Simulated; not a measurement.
**Collinear magnetic orders of hypothetical LiCoI3**

Does hypothetical LiCoI3 prefer parallel or opposed moments?

Program: an electronic-structure code. Level of theory: LDA with U = 3.5 eV on Co d; plane-wave spin-polarised DFT, collinear, default PAW files, relaxation of atoms and cell. Results are calculated unless marked as measured.

In doubt: warnings of the run leave room for a lower electronic state (step 2), so energies may not be the lowest and differences between runs may mislead.

## Step 1: Starting point

The structure is tetragonal, space group P4/mmm (No. 123). The conventional cell has a = 4.138 Å, b = 4.138 Å, c = 4.650 Å, α = 90.00°, β = 90.00°, γ = 90.00°. Nearest to Li lie 12 I at 2.93 to 3.11 Å. Co has 6 I at 2.07 to 2.33 Å nearest. Nearest to I lie 2 Co at 2.33 Å and 4 Li at 2.93 Å and 8 I at 3.11 Å. I has 2 Co at 2.07 Å and 8 I at 2.93 to 3.11 Å and 4 Li at 3.11 Å nearest. invented: KCrF3 (P4/mmm) with Li for K, I for F, Co for Cr. Farther neighbours and most contacts between anions are not listed.

## Step 2: A first, coarse relaxation

Lattice and positions are set free, within the symmetry that the program keeps.

input.yaml reads:

```yaml
crystal:
  lattice:
    - [4.137895, 0.0, 0.0]
    - [0.0, 4.137895, 0.0]
    - [0.0, 0.0, 4.650407]
  atoms:
    - { symbol: Li, position: [0.5, 0.5, 0.5] }
    - { symbol: Co, position: [0.0, 0.0, 0.0], spin: 3.0 }
    - { symbol: I, position: [0.0, 0.0, 0.5] }
    - { symbol: I, position: [0.0, 0.5, 0.0] }
    - { symbol: I, position: [0.5, 0.0, 0.0] }
magnetization:
  spin_polarized: true
kpoints:
  mp_grid: { grid: [6, 6, 6] }
hamiltonian:
  xc: lda
  hubbard: { sites: [{ species: Co, l: d, u_eff: 3.5 }] }
scf:
  occupations: { method: fermi_dirac, width: 0.05 }
  lower_state_search: "off"
relax:
  adjacent_minimum: "off"
  f_tol: 0.05
  max_steps: 40
  cell: { stress_tol: 0.5 }
```

Command:

```sh
$ dft run input.yaml --threads 2 --pin off --max-ram 5120MiB --backend cpu --events-out ev --progress --plain --runs-dir out
```

Numbers of over 12 decimals in the logs are rounded to 6 here.

The program printed:

```text
Li: projections on atomic orbitals take those of the free atom 1s2 2s1, of charge +0.00 (hamiltonian.pseudopotentials.projection_atoms); the dataset's partial waves leave at most 8.9e-11 of an orbital's norm unspanned inside its sphere
Co: projections on atomic orbitals take those of the free atom [Ne] 3s2 3p6 3d7 4s2, of charge +0.00 (hamiltonian.pseudopotentials.projection_atoms); the dataset's partial waves leave at most 1.4e-6 of an orbital's norm unspanned inside its sphere
I: projections on atomic orbitals take those of the free atom [Kr] 4d10 5s2 5p5, of charge +0.00 (hamiltonian.pseudopotentials.projection_atoms); the dataset's partial waves leave at most 9.4e-6 of an orbital's norm unspanned inside its sphere
Engine: dft, aarch64-unknown-linux-gnu
Pseudopotentials: kind: paw
Pseudopotential: Li, paw, valence charge 3, recommended cutoff 420 eV (normal), Li.paw
Pseudopotential: Co, paw, valence charge 17, recommended cutoff 420 eV (normal), Co.paw
Pseudopotential: I, paw, valence charge 17, recommended cutoff 420 eV (normal), I.paw
Functional definition: SPW92
  exchange = slater_x
  correlation = pw_c
Crystal: 5 atoms, lattice volume = 79.625 Å³
Basis set: ecut = 420 eV, 1543 PW (Γ)
Bands: 45, of which v1, the nominal top of the filled ones, is band 36 counted from 1 (35 counted from 0)
Symmetry: 16 space group operations
Space group: P4/mmm (ITA 123), of the structure as read, at distance tolerance 4.3e-5 Å
Magnetic group: BNS 123.339 (UNI 999), of the structure as read, at distance tolerance 4.3e-5 Å
k-points: 40 of 216
Non-local potential: Li, projectors of the file, l = 0: 3, l = 1: 2, l = 2: 1
Non-local potential: Co, projectors of the file, l = 0: 3, l = 1: 2, l = 2: 3, l = 3: 1
Non-local potential: I, projectors of the file, l = 0: 2, l = 1: 2, l = 2: 2, l = 3: 2
PAW form: soft (Blöchl's): semilocal exchange-correlation on the pseudo side does not see the compensation charge
PAW frozen core: Co, regenerated for the run's functional, and the local potential with it (the file was generated under x = pbe(κ = 0.804, μ = 0.219515), c = pbe(β = 0.066725))
PAW frozen core: I, regenerated for the run's functional, and the local potential with it (the file was generated under x = pbe(κ = 0.804, μ = 0.219515), c = pbe(β = 0.066725))
PAW one-centre angular grid: Li, 110 points (default); XC on 64 Gauss nodes
PAW one-centre angular grid: Co, 590 points (default); XC on 64 Gauss nodes
PAW one-centre angular grid: I, 590 points (default); XC on 64 Gauss nodes
Initial density: superposition of atomic densities (chi_scale 0.1, normalization cell, long waves kept (reshape's long-wave potential 0.00 eV rms))
Starting moments: Σ|m| = 3 μB on 1 of 5 sites
Initial wavefunctions: pseudopotential atomic-orbital guess
Functional: x = slater, c = lda
SCF iter   1: F=—  HF=-27329.007969 eV  |F-HF|=—  |Δ(HF+E_count)|=         —  Δρ=2.95e-1 (↑3.41e-2 ↓2.95e-1)  dr2=6.80e1  dr2_m=1.35e1  M=0.332 μB ∫|m|=0.372 μB  β_m=0.30  ethr=3.10e-3  ⟨swp⟩=9.7  Hψ=17751  notcnv=0  defer=18
preconditioner: auto → Kerker (q_TF=auto, 2.677 Å⁻¹)  [metal: Δε(μ)=0.039 eV  Ē_g=13.799 eV  σ=0.050 eV  W_gap=0.19  n_scr=26 (ndim 8)  ℏωp=23.2 eV  f_vac=0.000  D(μ)=2.38/eV (n_scr^D=18)]
spin=Collinear: Kerker preconditioning applied to the charge; magnetization (m = ρ↑ − ρ↓) channel mixes plain (no charge-response kernel on spin).
SCF iter   2: F=—  HF=-27320.409450 eV  |F-HF|=—  |Δ(HF+E_count)|=    8.60e0  Δρ=1.30e-1 (↑9.71e-2 ↓1.30e-1)  dr2=5.88e0  dr2_m=8.96e0  M=0.784 μB ∫|m|=0.881 μB  β_m=0.30  ethr=3.10e-3  ⟨swp⟩=3.6  Hψ=8949  notcnv=0  defer=266
Mixer restart at iter 2: flushing history
[...]
relax step   4: F+E_penalty+E_count = -27329.67380798 eV  Δ(F+E_penalty+E_count) = -1.666e0 eV  max|allowed force component| = 5.049e-30 eV/Å  Δτ_max = 0.0000 Å  P = +13.467 GPa  Ω = 114.712 Å³  energy of the carried Pulay correction = -1.634e-2 eV  (106 SCF iters, dr2 threshold 5.00e-7 eV, accepted)
[...]
relax step   6: F+E_penalty+E_count = -27330.84640066 eV  Δ(F+E_penalty+E_count) = -6.227e-1 eV  max|allowed force component| = 1.254e-29 eV/Å  Δτ_max = 0.0000 Å  P = +7.133 GPa  Ω = 127.995 Å³  stress off target by 8.43e0 GPa  SCF on the basis re-selected at this cell (its energy is not comparable with the rows above)  (11 SCF iters)
[...]
relax step   8: F+E_penalty+E_count = -27331.24534236 eV  Δ(F+E_penalty+E_count) = -1.276e-1 eV  max|allowed force component| = 5.128e-30 eV/Å  Δτ_max = 0.0000 Å  P = +0.638 GPa  Ω = 145.021 Å³  energy of the carried Pulay correction = -8.721e-3 eV  (10 SCF iters, dr2 threshold 5.00e-7 eV, accepted)
[...]
relax step  10: F+E_penalty+E_count = -27331.26902961 eV  Δ(F+E_penalty+E_count) = -9.975e-3 eV  max|allowed force component| = 2.019e-29 eV/Å  Δτ_max = 0.0000 Å  P = +0.005 GPa  Ω = 147.334 Å³  stress off target by 2.37e-1 GPa  SCF on the basis re-selected at this cell (its energy is not comparable with the rows above)  (8 SCF iters)
basis re-selected at this cell: Δ(F+E_penalty+E_count) = -9.975e-3 eV, ΔP = +0.043 GPa vs the last step (what re-selecting the basis moved, of the pressure what is left beyond the Pulay correction that the steps carried, after the strain that the cell walked since its last selection, with what the two solves' SCF thresholds leave and, on support functions, any second-order correction that the steps lacked; it is no m [...]
SCF converged after 8 iterations
Magnetization: -1.2360 μB (34.8820 up, 36.1180 down)
Absolute magnetization: 1.7791 μB (∫|ρ↑−ρ↓|, with the PAW one-centre terms)
Spin contamination: 0.2338 ħ² per cell (⟨S²⟩ above its minimum at these occupations)
Per-site moments (μB) at R_I (Å): [(0.00178136, 1.534980), (-1.475746, 1.085395), (0.057044, 1.097258), (0.055990, 1.085395), (0.055990, 1.085395)]
Free energy (F): -27331.269030 eV
Harris-Foulkes:  -27331.269030 eV  (|F-HF|=2.26e-10)
Internal energy: -27331.246431 eV  (E = F + TS)
E sigma→0 (E₀):  -27331.257730 eV
Entropy (-TS):   -0.022599 eV (-4.520 meV/atom)
Fermi energy:    6.249080 eV
--- Per-component energies (eV) ---
  E_band       = -1632.549178
  E_kinetic    = 1044.004563
  E_local      = -11710.429925  (includes V_loc(G=0)·N_el)
  E_nonlocal   = 183.983381
  E_hartree    = 5617.971038
  E_xc         = -548.127492
  E_vxc        = -601.779886  (∫ρ·V_xc dr)
  E_hubbard    = 1.001582  (on-site DFT+U / exact-exchange correction)
  E_vhub       = -11.888827  (the Hubbard potential's part of the band-sum identity)
  E_paw        = -15458.601609  (= ΣΔE_a)
  E_vpaw       = -1772.379975  (= ΣTr[D̂ρ^β])
  E_aug_tail   = 0.000179  (compensation charges beyond the density's cutoff)
  E_ewald      = -6463.810043
  E_core_change = 2.761896  (= ΣΔE_core)
  E_smearing   = -0.022599  (= −TS)
  E_closure    = -0.000000  (closes the sum)
  Σ components = -27331.269030   (vs F -27331.269030, Δ=0.00e0)
--- Forces (eV/Å), atoms counted from 1 ---
  atom   1  Li     0.00000000     0.00000000     0.00000000
  atom   2  Co     0.00000000    -0.00000000     0.00000000
  atom   3  I     -0.00000000     0.00000000     0.00000000
  atom   4  I     -0.00000000     0.00000000     0.00000000
  atom   5  I     -0.00000000     0.00000000     0.00000000
  max |Σ_I F_I| component: 2.52e-29 eV/Å
--- Stress (GPa, compression-positive) ---
        0.125457       0.000000       0.000000
        0.000000       0.125457       0.000000
        0.000000       0.000000      -0.236586
  P = ⅓ Tr σ = 0.0048 GPa (0.048 kbar)
Occupation matrices written to <dir>
--- Relaxed structure (8 steps of the walk, 8 accepted, 2 SCFs on fresh bases) ---
  F+E_penalty+E_count = -27331.26902961 eV   max|allowed force component| = 2.019e-29 eV/Å   (the final SCF, on the basis selected at the relaxed cell)
  cell:  # Å, volume = 147.3338 Å³
    - [5.262522, 0, 0.0]
    - [0, 5.262522, 0.0]
    - [0.0, 0.0, 5.320036]
  atoms:
    - { symbol: Li, position: [0.500000, 0.500000, 0.500000] }
    - { symbol: Co, position: [0, 0, 0.0] }
    - { symbol: I, position: [0, 0, 0.500000] }
    - { symbol: I, position: [0, 0.500000, 0.0] }
    - { symbol: I, position: [0.500000, 0, 0.0] }
```

The job ended after 3.3 min (2 threads of Arm Neoverse V2, shared host; peak memory 1 GiB; 6.4 min of CPU time).

Relaxation path:

| step | energy less that of the first step (eV) | largest force component (eV/Å) | pressure (GPa) | volume (Å³) |
| --- | --- | --- | --- | --- |
| 1 | 0.0000 | 0.0000 | 88.39 | 79.63 |
| 2 | -4.7262 | 0.0000 | 51.39 | 90.34 |
| 3 | -7.6588 | 0.0000 | 27.29 | 102.31 |
| 4 | -9.3251 | 0.0000 | 13.47 | 114.71 |
| 5 | -9.8750 | 0.0000 | -0.29 | 128.00 |
| 6* | -10.4977 | 0.0000 | 7.13 | 128.00 |
| 7 | -10.7690 | 0.0000 | 3.63 | 135.78 |
| 8 | -10.8967 | 0.0000 | 0.64 | 145.02 |
| 9 | -10.9104 | 0.0000 | -0.04 | 147.33 |
| 10* | -10.9204 | 0.0000 | 0.00 | 147.33 |

Relaxation steps marked * repeat the geometry before them on a plane-wave basis chosen anew for their cell, so energy and pressure can jump there.

The run keeps the 16 symmetry operations that it works with, so distortions that break them were not tested.

| cell as run | before | after | change |
| --- | --- | --- | --- |
| a (Å) | 4.138 | 5.263 | +27.2 % |
| b (Å) | 4.138 | 5.263 | +27.2 % |
| c (Å) | 4.650 | 5.320 | +14.4 % |
| volume (Å³/atom) | 15.93 | 29.47 | +85.0 % |

Final coordinates:

```cif
data_structure
_symmetry_space_group_name_H-M 'P 1'
_symmetry_Int_Tables_number 1
_cell_length_a 5.2625
_cell_length_b 5.2625
_cell_length_c 5.3200
_cell_angle_alpha 90.000
_cell_angle_beta 90.000
_cell_angle_gamma 90.000
_cell_volume 147.33
loop_
_atom_site_label
_atom_site_type_symbol
_atom_site_fract_x
_atom_site_fract_y
_atom_site_fract_z
_atom_site_occupancy
Li1 Li 0.50000 0.50000 0.50000 1
Co2 Co 0.00000 0.00000 0.00000 1
I3 I 0.00000 0.00000 0.50000 1
I4 I 0.00000 0.50000 0.00000 1
I5 I 0.50000 0.00000 0.00000 1
```

The relaxation ends with a pressure of 0.00 GPa.

## Step 3: Relaxation

This relaxation starts from the cell in which the run before ended, with a plane-wave basis chosen for that cell.

input.yaml, the sections that differ from step 2:

```yaml
crystal:
  lattice:
    - [5.26252156, 0.0, 0.0]
    - [0.0, 5.26252156, 0.0]
    - [0.0, 0.0, 5.32003638]
  atoms:
    - { symbol: Li, position: [0.5, 0.5, 0.5] }
    - { symbol: Co, position: [0.0, 0.0, 0.0], spin: 3.0 }
    - { symbol: I, position: [0.0, 0.0, 0.5] }
    - { symbol: I, position: [0.0, 0.5, 0.0] }
    - { symbol: I, position: [0.5, 0.0, 0.0] }
relax:
  adjacent_minimum: "off"
  f_tol: 0.01
  max_steps: 60
  cell: {}
# magnetization, kpoints, hamiltonian, scf: as in step 2
```

The program printed:

```text
[...]
Crystal: 5 atoms, lattice volume = 147.334 Å³
Basis set: ecut = 420 eV, 2913 PW (Γ)
Bands: 45, of which v1, the nominal top of the filled ones, is band 36 counted from 1 (35 counted from 0)
Symmetry: 16 space group operations
[...]
k-points: 40 of 216
[...]
Starting moments: Σ|m| = 3 μB on 1 of 5 sites
[...]
SCF iter   1: F=—  HF=-27341.022660 eV  |F-HF|=—  |Δ(HF+E_count)|=         —  Δρ=2.34e-1 (↑3.19e-2 ↓2.34e-1)  dr2=9.34e1  dr2_m=1.44e1  M=0.434 μB ∫|m|=0.451 μB  β_m=0.30  ethr=3.10e-3  ⟨swp⟩=8.9  Hψ=16860  notcnv=0  defer=15
[...]
SCF iter  17: F=-27331.269030 eV  HF=-27331.269030 eV  |F-HF|=3.78e-10  |Δ(HF+E_count)|=   1.10e-8  Δρ=3.74e-7 (↑3.40e-7 ↓3.74e-7)  dr2=1.19e-9  dr2_m=1.62e-11  M=1.236 μB ∫|m|=1.777 μB  ethr=1.41e-10  ⟨swp⟩=4.0  Hψ=10422  notcnv=0
SCF 1 converged in 17 iterations: F = -27331.269030 eV  dr2 = 1.19e-9
[...]
relax step   1: F+E_penalty+E_count = -27331.26902961 eV  Δ(F+E_penalty+E_count) = +0.000e0 eV  max|allowed force component| = 2.931e-28 eV/Å  Δτ_max = 0.0000 Å  P = +0.005 GPa  Ω = 147.334 Å³  (17 SCF iters, dr2 threshold 1.00e-7 eV, accepted)
[...]
relax step   2: F+E_penalty+E_count = -27331.26976037 eV  Δ(F+E_penalty+E_count) = -7.308e-4 eV  max|allowed force component| = 8.102e-29 eV/Å  Δτ_max = 0.0000 Å  P = -0.006 GPa  Ω = 147.360 Å³  energy of the carried Pulay correction = -6.674e-6 eV  (7 SCF iters, dr2 threshold 1.40e-7 eV, accepted)
[...]
relax step   4: F+E_penalty+E_count = -27331.27023424 eV  Δ(F+E_penalty+E_count) = +2.704e-5 eV  max|allowed force component| = 5.064e-28 eV/Å  Δτ_max = 0.0000 Å  P = +0.032 GPa  Ω = 147.190 Å³  stress off target by 3.70e-2 GPa  SCF on the basis re-selected at this cell (its energy is not comparable with the rows above)  (7 SCF iters)
basis re-selected at this cell: Δ(F+E_penalty+E_count) = +2.704e-5 eV, ΔP = -0.000 GPa vs the last step (what re-selecting the basis moved, of the pressure what is left beyond the Pulay correction that the steps carried, after the strain that the cell walked since its last selection, with what the two solves' SCF thresholds leave and, on support functions, any second-order correction that the steps lacked; it is no m [...]
SCF converged after 7 iterations
Magnetization: 1.2343 μB (36.1171 up, 34.8829 down)
Absolute magnetization: 1.7781 μB (∫|ρ↑−ρ↓|, with the PAW one-centre terms)
[...]
Per-site moments (μB) at R_I (Å): [(-0.00181577, 1.539994), (1.475350, 1.088818), (-0.056363, 1.088818), (-0.056389, 1.089063), (-0.056389, 1.089063)]
Free energy (F): -27331.270234 eV
[...]
Internal energy: -27331.247694 eV  (E = F + TS)
E sigma→0 (E₀):  -27331.258964 eV
Entropy (-TS):   -0.022541 eV (-4.508 meV/atom)
Fermi energy:    6.260770 eV
[...]
--- Stress (GPa, compression-positive) ---
        0.029327       0.000000       0.000000
        0.000000       0.029327       0.000000
        0.000000       0.000000       0.037001
  P = ⅓ Tr σ = 0.0319 GPa (0.319 kbar)
Occupation matrices written to <dir>
--- Relaxed structure (3 steps of the walk, 3 accepted, 1 SCFs on fresh bases) ---
[...]
cell:  # Å, volume = 147.1903 Å³
    - [5.280303, 0, 0.0]
    - [0, 5.280303, 0.0]
    - [0.0, 0.0, 5.279118]
  atoms:
    - { symbol: Li, position: [0.5, 0.5, 0.500000] }
    - { symbol: Co, position: [0, 0, 0.0] }
    - { symbol: I, position: [0, 0, 0.500000] }
    - { symbol: I, position: [0, 0.5, 0.0] }
    - { symbol: I, position: [0.5, 0, 0.0] }
```

It took 60 s on 2 threads; peak memory 0.79 GiB.

Relaxation path:

| step | energy less that of the first step (eV) | largest force component (eV/Å) | pressure (GPa) | volume (Å³) |
| --- | --- | --- | --- | --- |
| 1 | 0.0000 | 0.0000 | 0.00 | 147.33 |
| 2 | -0.0007 | 0.0000 | -0.01 | 147.36 |
| 3 | -0.0012 | 0.0000 | 0.03 | 147.19 |
| 4* | -0.0012 | 0.0000 | 0.03 | 147.19 |

Relaxation steps marked * repeat the geometry before them on a plane-wave basis chosen anew for their cell, so energy and pressure can jump there.

Forces are held to the 16 operations that the run works with; a distortion that breaks them can't arise in this run.

| conventional cell, symmetrised | before | after | change |
| --- | --- | --- | --- |
| a (Å) | 5.263 | 5.280 | +0.3 % |
| b (Å) | 5.263 | 5.280 | +0.3 % |
| c (Å) | 5.320 | 5.280 | -0.8 % |
| volume (Å³/atom) | 29.47 | 29.44 | -0.1 % |

Final coordinates:

```cif
data_structure
_symmetry_space_group_name_H-M 'P 1'
_symmetry_Int_Tables_number 1
_cell_length_a 5.2803
_cell_length_b 5.2803
_cell_length_c 5.2791
_cell_angle_alpha 90.000
_cell_angle_beta 90.000
_cell_angle_gamma 90.000
_cell_volume 147.19
loop_
_atom_site_label
_atom_site_type_symbol
_atom_site_fract_x
_atom_site_fract_y
_atom_site_fract_z
_atom_site_occupancy
Li1 Li 0.50000 0.50000 0.50000 1
Co2 Co 0.00000 0.00000 0.00000 1
I3 I 0.00000 0.00000 0.50000 1
I4 I 0.00000 0.50000 0.00000 1
I5 I 0.50000 0.00000 0.00000 1
```

The relaxation ends with a pressure of 0.03 GPa.

[end of part 1 of 2]

[Logs and program files are shortened in this print: banners, set-up blocks, solver, clock and traceback lines can be left out without a mark of their own.]

[Logs are printed without paths, hosts, clocks, repeated set-up lines and the standing remarks that a program may print on its own settings, such as how far it seeks lower states.]

[Hosts, paths, dates, database ids (printed as entryN), source tags and the programs' standing remarks are cut or masked in the printed files.]

[Where a cell is said to come from a database of computed structures, the database is the Materials Project.]
